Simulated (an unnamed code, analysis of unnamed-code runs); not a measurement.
# Reproducing a measured local vibrational mode: Ga-H pair in Si, part 2 of 2

Aim: the local vibrational mode of the Ga-H pair in Si, to be set beside the measurement. Set-up: HSE06, 64-site cell, PBE lattice, 420 eV, k: the zone centre alone, relaxed with the hybrid, anharmonic cut along the mode. The model is a cell of 64 host atoms with Ga put on another atom's site and H put in between. The frequencies come from force constants among the defect atom and its neighbours, with the masses of the isotopes named. Exact exchange opens the gap, stiffens bonds and lessens the self-interaction error, at many times the cost.

unnamed code; HSE06, 64-site cell, PBE lattice, 420 eV, k: the zone centre alone, relaxed with the hybrid, anharmonic cut along the mode.

So far. Step 2 (Relaxation, charge 0): Neighbours of the added atoms: H65: Si4 1.49, Ga8 1.74, Si6 2.97 Å.

## 3. Local vibrational modes

A local mode lives on the defect and the atoms next to it, so only the sites listed in the input are displaced, which costs far fewer SCF runs than the whole cell would.

This step: plane-wave PAW DFT, HSE06; finite-displacement force constants among the atoms nearest to a defect, the others at rest.

The input, modes/input.yaml:

```yaml
crystal:
  lattice:
    - [10.93956649, 0.0, 0.0]
    - [0.0, 10.93956649, 0.0]
    - [0.0, 0.0, 10.93956649]
  atoms:
    - { symbol: Si, position: [-0.002704964, -0.002766576, 0.248934226] }
    - { symbol: Si, position: [-0.002941107, 0.249128327, -0.003283956] }
[... 1 atom line left out ...]
    - { symbol: Si, position: [0.230893327, 0.232803907, 0.232307454] }
    - { symbol: Si, position: [0.119558384, 0.119626695, 0.375806687] }
    - { symbol: Si, position: [0.119273892, 0.375972222, 0.119016169] }
    - { symbol: Si, position: [0.377020645, 0.121901965, 0.121583171] }
    - { symbol: Ga, position: [0.402414464, 0.401269618, 0.401129218] }
[... 5 atom lines left out ...]
    - { symbol: Si, position: [0.12461799, 0.375833676, 0.625734909] }
    - { symbol: Si, position: [0.375469248, 0.123926503, 0.626037046] }
[... 5 atom lines left out ...]
    - { symbol: Si, position: [0.124637055, 0.625936169, 0.375493234] }
[... 5 atom lines left out ...]
    - { symbol: Si, position: [0.24639275, 0.507457656, 0.507202251] }
[... 14 atom lines left out ...]
    - { symbol: Si, position: [0.506933347, 0.244563653, 0.506451183] }
[... 6 atom lines left out ...]
    - { symbol: Si, position: [0.507021567, 0.506771546, 0.24449994] }
[... 15 atom lines left out ...]
    - { symbol: H, position: [0.296749849, 0.318230341, 0.315631766] }
basis:
  ecutwfc: 420
  xc_grid: 2
hamiltonian:
  xc: hse06
kpoints:
  mp_grid: { grid: [1, 1, 1] }
scf:
  occupations: { method: fermi_dirac, width: 0.01 }
  max_iter: 120
output: {}
checkpoint:
  read: "../relax.run"
phonons:
  supercell: [1, 1, 1]
  displaced_sites: [3, 64]
```

Run with:

```bash
> dft run input.yaml --threads 4 --pin off --max-ram 7536MiB --backend cpu --events-out ev --progress --plain --runs-dir out
```

Numbers of over 12 decimals in the logs are rounded to 6 here.

Log:

```text
[...]
Warning: basis.xc_grid 2: finite-displacement phonons take 3 at the least, and a number is run as typed, so the frequencies can be off [figures from the program's tests cut]. [...]
[...]
Crystal: 65 atoms, lattice volume = 1309.183 Å³
Basis set: ecut = 420 eV, 25677 PW (Γ), exchange–correlation on 150×150×150 points (8 copies of the dense FFT grid, shifted against one another)
Bands: 198, of which v1, the nominal top of the filled ones, is band 133 counted from 1 (132 counted from 0)
Symmetry: 1 space group operations
k-points: 1
[...]
Stability of the state it starts from, as read at its close in the unpolarized treatment: not read, because the functional holds exact exchange (a hybrid, or Hartree-Fock), whose exchange loop this test does not read (fock_operator)
[...]
Frozen-core exchange: fock
[...]
max |Σ_I F_I| component: 2.37e-6 eV/Å
--- Band table (eV) ---
[...]
--- Phonons: 12 displaced members + reference (amplitude 0.0025 Å, Σ member SCF iterations 186) ---
  symmetry images taken by strict's conditions (phonons.symmetry_images: auto; settled by no image being taken that strict refuses)
  force constants formed among 2 of 65 sites (Si 3, H 64); the other 63 at rest. The modes move the named sites alone.
  the frequencies, the zero-point energy and the sums are of the block with the acoustic sum rule laid on its rows. Row sums over every site: 6.4e-4 eV/Å² at the most
  transpose residual: 4.0e-5 eV/Å²
  largest component of a force at the reference: 9.3e-3 eV/Å on a named site, 9.7e-3 eV/Å on a site at rest
  frequencies among the named sites at Γ of the cell (cm⁻¹): 228.89 257.00 356.75 395.09 427.29 2315.87
  unstable modes among the named sites: 0
  frequencies as built, with no sum rule (cm⁻¹): 228.91 257.03 356.76 395.10 427.30 2315.85
  zero-point energy: 0.246784 eV/cell   skipped modes (ω ≤ 0): 0
  not written: the harmonic force-constant file, the file of eigenvectors (these modes' are written with the force constants), the density of states and the dispersion, which are of every site
[key lines of the parts left out:]
Free energy (F): -43878.842341 eV
Fermi energy:    6.371835 eV
```

Wall time 41 min (4 threads of Arm Neoverse N1, shared host); peak memory 2.7 GiB.

Read from the output:

- free energy: -43878.8423 eV

The modes with the largest weight on the probed atoms (the light atom of a pair), for the masses of each isotope. Modes of the displaced atoms (local only where they lie over the host's phonons):

```csv
isotopes,mode (cm⁻¹),share of the defect atoms
H,2316,0.981
H,257,0.912
H,228.9,0.478
D,1654,0.962
D,188,0.852
D,180.9,0.888
```

## 4. Point 1 along the mode

A light atom samples the curved part of its well, so the energy is mapped along the mode and the one-dimensional Schrödinger equation solved on it.

This step: plane-wave PAW DFT, HSE06; single point of a defect supercell.

cut0/input.yaml, as its differences from modes/input.yaml of step 3:

```diff
@@ -9,3 +9,3 @@
 [... 1 atom line left out ...]
-    - { symbol: Si, position: [0.230893327, 0.232803907, 0.232307454] }
+    - { symbol: Si, position: [0.231313157, 0.233333593, 0.232824999] }
     - { symbol: Si, position: [0.119558384, 0.119626695, 0.375806687] }
@@ -26,3 +26,3 @@
 [... 15 atom lines left out ...]
-    - { symbol: H, position: [0.296749849, 0.318230341, 0.315631766] }
+    - { symbol: H, position: [0.279109775, 0.298698598, 0.296308227] }
 basis:
@@ -37,7 +37,5 @@
   max_iter: 120
-output: {}
+output:
+  forces: true
 checkpoint:
   read: "../relax.run"
-phonons:
-  supercell: [1, 1, 1]
-  displaced_sites: [3, 64]
```

Log:

```text
[...]
Warning: checkpoint.read: the run can stay near the saved state's solution: 2 site(s) moved relative to the saved geometry (max |Δs| = 1.953e-2 fractional); [...]
[...]
Crystal: 65 atoms, lattice volume = 1309.183 Å³
Basis set: ecut = 420 eV, 25677 PW (Γ), exchange–correlation on 150×150×150 points (8 copies of the dense FFT grid, shifted against one another)
Bands: 198, of which v1, the nominal top of the filled ones, is band 133 counted from 1 (132 counted from 0)
Symmetry: 1 space group operations
[...]
k-points: 1
[...]
SCF iter   6: F=-43844.947885 eV  HF=-43844.947885 eV  |F-HF|=2.52e-7  |Δ(HF+E_count)|=   8.96e-5  Δρ=3.64e-5  dr2=1.09e-5  ethr=1.74e-7  ⟨swp⟩=20.0  Hψ=401  notcnv=1
SCF 1 stopped early in 6 iterations: F = -43844.947885 eV  dr2 = 1.09e-5
[...]
Frozen-core exchange: fock
[...]
Free energy (F): -43876.722962 eV
[...]
Internal energy: -43876.722962 eV  (E = F + TS)
E sigma→0 (E₀):  -43876.722962 eV
Fermi energy:    6.363854 eV
[...]
--- Forces (eV/Å), atoms counted from 1 ---
  atom   1  Si    -0.02384406    -0.02435408     0.08418219
  atom   2  Si    -0.02469539     0.08701936    -0.02427099
  [... 1 atom left out ...]
  atom   4  Si    -6.66079901    -8.95705590    -8.70966833
  atom   5  Si    -0.07409709    -0.07889010    -0.10232179
  atom   6  Si    -0.08097676    -0.10584052    -0.08684413
  atom   7  Si    -0.07018307    -0.01292710    -0.01410355
  atom   8  Ga    -0.18452134    -0.10829152    -0.11644717
  [... 5 atoms left out ...]
  atom  14  Si    -0.01146855    -0.00954233     0.01038188
  [... 12 atoms left out ...]
  atom  27  Si    -0.09891021    -0.09985407    -0.09990016
  [... 14 atoms left out ...]
  atom  42  Si    -0.08025253    -0.09337396    -0.08039154
  [... 6 atoms left out ...]
  atom  49  Si    -0.08253790    -0.08185791    -0.09531642
  [... 15 atoms left out ...]
  atom  65  H      7.31679242     9.50043921     9.26666169
  max |Σ_I F_I| component: 3.69e-5 eV/Å
--- Band table (eV) ---
[...]
```

The job ended after 2.9 min (4 threads; peak memory 2.5 GiB; 11 min of CPU time).

This step gave:

```
free energy : -43876.7230 eV
```

The other runs of this kind differ in structure, charge or spin alone:

| run | outcome | energy less the first (eV) | moment (μB) | time |
| --- | --- | --- | --- | --- |
| point 1 along the mode | converged | 0.0000 | 0.00 | 2.9 min |
| point 2 along the mode | converged | -1.1439 | 0.00 | 3 min |
| point 3 along the mode | converged | -1.7183 | 0.00 | 2.9 min |
| point 4 along the mode | converged | -2.0300 | 0.00 | 2.9 min |
| point 5 along the mode | converged | -2.0449 | 0.00 | 2.9 min |
| point 6 along the mode | converged | -1.8360 | 0.00 | 2.9 min |
| point 7 along the mode | converged | -1.5241 | 0.00 | 3 min |
| point 8 along the mode | converged | -1.0081 | 0.00 | 3.1 min |
| point 9 along the mode | converged | -0.2667 | 0.00 | 3 min |

## 5. Anharmonic fundamental

Analysis of the runs above: one-dimensional Schroedinger equation on a polynomial through HSE06 energies along the local mode.

It gives:

| Property | Result |
| --- | --- |
| stretch | 2352 cm⁻¹ |
| stretch harmonic | 2316 cm⁻¹ |

Energy against normal coordinate:

```
normal coordinate (amu½ Å)  energy (eV)
                    -0.362         2.12
                    -0.265        0.975
                    -0.181        0.401
                    -0.090       0.0894
                     0.000            0
                     0.090       0.0745
                     0.181        0.283
                     0.265        0.595
                     0.362         1.11
                     0.458         1.85
```

## 6. Outcome

```yaml
distance_from_the_defect_atom_to_its_nearest_neighbour: 1.491 Å
si_h_stretch_1h: 2352 cm⁻¹
time_of_the_whole_chain: 1.6 h on 4 threads
```

In words: Si-H stretch, 1H: computed 2352 cm⁻¹, measured 2171 cm⁻¹; 181 cm⁻¹ (8 %) above the measurement. The anharmonic cut moves the Si-H stretch, 1H from 2316 to 2352 cm⁻¹; a straight cut leaves out the coupling to the other modes. Only the named neighbours move, so modes near the host's band are approximate. Limits: the zone centre alone is a coarse sampling for this cell.

[Logs are printed without paths, hosts, clocks, repeated set-up lines and the standing remarks that a program may print on its own settings, such as how far it seeks lower states.]

[Hosts, paths, dates, database ids (printed as entryN), source tags and the programs' standing remarks are cut or masked in the printed files.]

[For some hosts the program warned that the k-mesh of the response run may be too coarse for force constants and the static dielectric constant; such warnings are not shown here.]
